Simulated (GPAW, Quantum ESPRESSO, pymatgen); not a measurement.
# WC: a ladder of relaxations against experiment, part 2 of 2

A determination of WC (doi:10.1063/1.3481667, 2010; from the Crystallography Open Database) has the symmetry P-6m2 by its coordinates and, in the standard setting, a = 2.9059 Å, c = 2.8377 Å, at 300 K. Of 2 other database entries left by a screen for date, conditions and known doubts (one for each paper, copies merged, outliers from papers on other subjects dropped), 2 agree within 0.3 % on the edges; their volumes differ by -0.5 to 0.0 %. The calculations give a static lattice, without the thermal and zero-point expansion that the measured cell holds, so a cell somewhat smaller than measured can be the better one. The base settings aren't converged: a higher cutoff moves the PBE volume by +0.7 %. How near does each level of theory come, and at what cost?

Plane-wave DFT relaxations.

So far, conv a (Å): step 2 (PBE, the base run (Quantum ESPRESSO, GBRV 1.5 ultrasoft)) 2.92; step 3 (LDA) 2.88; step 4 (vdW-DF-cx) 2.90.

## (6) rVV10

Level of this step: DFT, rVV10, plane waves, GBRV 1.5 ultrasoft potentials, scalar-relativistic, no spin, cell and ions relaxed at zero pressure, no thermal or zero-point expansion (Quantum ESPRESSO).

rVV10 joins a stiff exchange to a nonlocal correlation term; it runs on the PBE potentials.

Contents of pw.in:

```
&control
  calculation = 'vc-relax'
  pseudo_dir = './'
  outdir = './tmp'
  disk_io = 'none'
  tstress = .true.
  tprnfor = .true.
  forc_conv_thr = 3.89e-04
  etot_conv_thr = 1.0e-4
  nstep = 60
/
&system
  ibrav = 0
  nat = 2
  ntyp = 2
  ecutwfc = 40
  ecutrho = 240
  occupations = 'smearing'
  smearing = 'fd'
  degauss = 0.00367
  input_dft = 'rvv10'
/
&electrons
  conv_thr = 1.0e-08
  mixing_beta = 0.4
  electron_maxstep = 120
/
&ions
/
&cell
  press_conv_thr = 0.15
/
ATOMIC_SPECIES
  W 183.840 w_pbe_v1.2.uspp.F.UPF
  C 12.011 c_pbe_v1.2.uspp.F.UPF
CELL_PARAMETERS angstrom
  2.90590000 0.00000000 0.00000000
  -1.45295000 2.51658322 0.00000000
  0.00000000 0.00000000 2.83767000
ATOMIC_POSITIONS crystal
  W 0.00000000 0.00000000 0.00000000
  C 0.66666667 0.33333333 0.50000000
K_POINTS automatic
  13 13 12 0 0 0
```

Launch:

```sh
$ OMP_NUM_THREADS=1 mpirun -n 4 pw.x -nk 4 -in pw.in > pw.x.log
```

Log:

```text
[banner, memory and clock lines left out]
Program PWSCF v.7.5 starts

          URL

     IMPORTANT: XC functional enforced from input :
     Exchange-correlation= RVV10
                           (   1   4  13   4  26   0   0)
     Any further DFT definition will be discarded
     Please, verify this is what you really want

     Message from routine setup:
     using ibrav=0 with symmetry is DISCOURAGED, use correct ibrav instead

     G-vector sticks info
[...]
Computing stress (Cartesian axis) and pressure

     negative rho (up, down):  6.687E-02 0.000E+00
          total   stress  (Ry/bohr**3)                   (kbar)     P=        0.98
[...]
0.00000000   0.00000688  -0.00000000            0.00        1.01       -0.00
  -0.00000000   0.00000000   0.00000622           -0.00        0.00        0.91

     Message from routine punch:
     Nothing written, as per user request (disk_io='none')

     [... timings left out ...]
[key lines of the parts left out:]
!    total energy              =    -170.77845493 Ry
the Fermi energy is    20.1724 ev
convergence has been achieved in  10 iterations
```

Run time: 28 s. Hardware: 4 MPI ranks of Arm Neoverse V1, shared host; peak memory 0.33 GiB.

Conventional cell: a = 2.9327 Å (+0.92 %), c = 2.8606 Å (+0.81 %); volume 10.654 Å³ an atom.

rVV10: volume error +2.7 %, against +0.9 % for PBE; the edges move by 0.64 % at most.

## (7) rev-vdW-DF2

rev-vdW-DF2 pairs the second vdW-DF kernel with a softer exchange; it runs on the PBE potentials.

Edit pw.in of step 6 so:

```diff
@@ -20,3 +20,3 @@
   degauss = 0.00367
-  input_dft = 'rvv10'
+  input_dft = 'vdw-df2-b86r'
 /
```

Log:

```text
[banner, memory and clock lines left out]
Program PWSCF v.7.5 starts

          URL

     IMPORTANT: XC functional enforced from input :
     Exchange-correlation= VDW-DF2-B86R
                           (   1   4  26   0   2   0   0)
     Any further DFT definition will be discarded
     Please, verify this is what you really want

     Message from routine setup:
     using ibrav=0 with symmetry is DISCOURAGED, use correct ibrav instead

[...]
0.00000000   0.00000000   0.00000035            0.00        0.00        0.05

     Message from routine punch:
     Nothing written, as per user request (disk_io='none')

     [... timings left out ...]
Note: The following floating-point exceptions are signalling: IEEE_UNDERFLOW_FLAG
Note: The following floating-point exceptions are signalling: IEEE_UNDERFLOW_FLAG
Note: The following floating-point exceptions are signalling: IEEE_UNDERFLOW_FLAG
Note: The following floating-point exceptions are signalling: IEEE_UNDERFLOW_FLAG
[key lines of the parts left out:]
!    total energy              =    -170.70407537 Ry
the Fermi energy is    20.5132 ev
convergence has been achieved in  10 iterations
```

It took 40 s on 4 MPI ranks; peak memory 0.33 GiB; 2.7 min of CPU time.

Conventional cell: a = 2.9081 Å (+0.07 %), c = 2.8378 Å (0.00 %); volume 10.392 Å³ an atom.

rev-vdW-DF2: volume error +0.2 %, against +0.9 % for PBE; the edges move by 0.28 % at most.

## (8) PBE (GPAW)

PBE is run once more in GPAW, as an independent check.

An ASE script drives it: GPAW 26.7.0, plane waves to 700 eV, k-mesh 13×13×12, Fermi–Dirac 0.05 eV, symmetry fixed, BFGS on atoms and cell to 0.01 eV/Å.

Launch:

```sh
$ OMP_NUM_THREADS=1 mpirun -n 4 gpaw python run.py > run.log
```

Log:

```text
Step     Time          Energy          fmax
BFGS:    0 --:--:--      -21.111457        0.368187
BFGS:    1 --:--:--      -21.115403        0.178050
BFGS:    2 --:--:--      -21.116559        0.032914
BFGS:    3 --:--:--      -21.116582        0.024863
BFGS:    4 --:--:--      -21.116597        0.001791
converged: True
cell: [  2.9216    2.9216    2.84612  90.       90.      120.     ]
pressure (GPa): -0.019
```

Conventional cell: a = 2.9216 Å (+0.54 %), c = 2.8461 Å (+0.30 %); volume 10.519 Å³ an atom.

PBE (GPAW): volume error +1.4 %, against +0.9 % for PBE; the edges move by 0.18 % at most.

## (9) PBE-D3(BJ)

Semilocal functionals miss long-range dispersion, so an attractive term is added, which should shrink the cell.

Edit pw.in of step 7 so:

```diff
@@ -20,3 +20,5 @@
   degauss = 0.00367
-  input_dft = 'vdw-df2-b86r'
+  vdw_corr = 'dft-d3'
+  dftd3_version = 4
+  dftd3_threebody = .false.
 /
```

Launch:

```sh
$ OMP_NUM_THREADS=1 mpirun -n 4 pw.x -nk 4 -in pw.in > pw.x.log
```

Log:

```text
[banner, memory and clock lines left out]
Program PWSCF v.7.5 starts

          URL

     Message from routine setup:
     using ibrav=0 with symmetry is DISCOURAGED, use correct ibrav instead

     G-vector sticks info

     bravais-lattice index     =            0
     lattice parameter (alat)  =       5.4914  a.u.
     unit-cell volume          =     140.0395 (a.u.)^3
     number of atoms/cell      =            2
[...]
0.00000000   0.00000000  -0.00000331            0.00        0.00       -0.49

     Message from routine punch:
     Nothing written, as per user request (disk_io='none')

     [... timings left out ...]
Note: The following floating-point exceptions are signalling: IEEE_UNDERFLOW_FLAG
Note: The following floating-point exceptions are signalling: IEEE_UNDERFLOW_FLAG
Note: The following floating-point exceptions are signalling: IEEE_UNDERFLOW_FLAG
Note: The following floating-point exceptions are signalling: IEEE_UNDERFLOW_FLAG
[key lines of the parts left out:]
!    total energy              =    -170.71491218 Ry
the Fermi energy is    20.8819 ev
convergence has been achieved in  10 iterations
```

Wall time 25 s (4 MPI ranks); peak memory 0.33 GiB; 99 s of CPU time.

Conventional cell: a = 2.8971 Å (-0.30 %), c = 2.8283 Å (-0.33 %); volume 10.279 Å³ an atom.

PBE-D3(BJ): volume error -0.9 %, against +0.9 % for PBE; the edges move by 0.66 % at most.

## (10) All runs together

| run | Δa (%) | Δc (%) | c/a | ΔV (%) | wall time |
| --- | --- | --- | --- | --- | --- |
| PBE | +0.36 | +0.17 | 0.9747 | +0.9 | 25 s |
| LDA | -0.89 | -1.02 | 0.9753 | -2.8 | 24 s |
| vdW-DF-cx | -0.25 | -0.24 | 0.9766 | -0.7 | 41 s |
| rVV10 | +0.92 | +0.81 | 0.9754 | +2.7 | 28 s |
| rev-vdW-DF2 | +0.07 | 0.00 | 0.9758 | +0.2 | 40 s |
| PBE (GPAW) | +0.54 | +0.30 | 0.9742 | +1.4 | – |
| PBE-D3(BJ) | -0.30 | -0.33 | 0.9763 | -0.9 | 25 s |

The measured c/a is 0.9765. Quantum ESPRESSO times are on 4 MPI ranks of Arm Neoverse V1, shared host.

## (11) Outcome

- measured volume: 10.376 Å³ an atom
- range over the levels shown, base settings: -2.8 to +2.7 %
- a, rev-vdW-DF2: 2.9081 Å (measured 2.9059 Å)
- c, rev-vdW-DF2: 2.8378 Å (measured 2.8377 Å)

What this shows: Among the levels shown here at base settings, second runs of a level in another program or with other potentials apart, nearest the measured volume is rev-vdW-DF2 (+0.2 %) and furthest LDA (-2.8 %). Thermal and zero-point motion add to the measured volume, from a few tenths of a percent in stiff or open networks to a few percent in soft salts, soft metals and crystals of the lightest elements, and a static lattice lacks it, so the fair target lies somewhat below the measured value, by an amount that wasn't calculated. The other entries differ from the reference by up to 0.5 % in volume. The order among levels that lie close together is therefore not settled, and convergence was looked at for the base level at most. LDA and PBE bracket the measured volume, as they mostly do. Dispersion changes the volume by -1.8 points in PBE-D3(BJ). PBE (GPAW) lands +0.5 points from the PBE run in Quantum ESPRESSO; its own cutoff and mesh weren't tested, and the base cutoff isn't converged. A further PBE run with a higher cutoff moved an edge by 0.26 % and the volume by +0.7 %, so the base settings aren't converged to better than that, and agreement or rank within it isn't safe. No run shown here has spin-orbit coupling, which can matter for elements this heavy. Among the Quantum ESPRESSO levels shown, wall times run from 24 s (LDA) to 41 s (vdW-DF-cx); they depend on the number of relaxation steps and on a shared host as well as on the functional. The series held 11 more runs that this account leaves out, of which 2 used unsound settings on purpose. Further levels at base settings are among them, so «nearest», «furthest» and the ranges hold for the levels shown alone.

[Logs are printed without paths, hosts, clocks, repeated set-up lines and the standing remarks that a program may print on its own settings, such as how far it seeks lower states.]

[Hosts, paths, dates, database ids (printed as entryN), source tags and the programs' standing remarks are cut or masked in the printed files.]

[Quantum ESPRESSO's closing line is left out.]
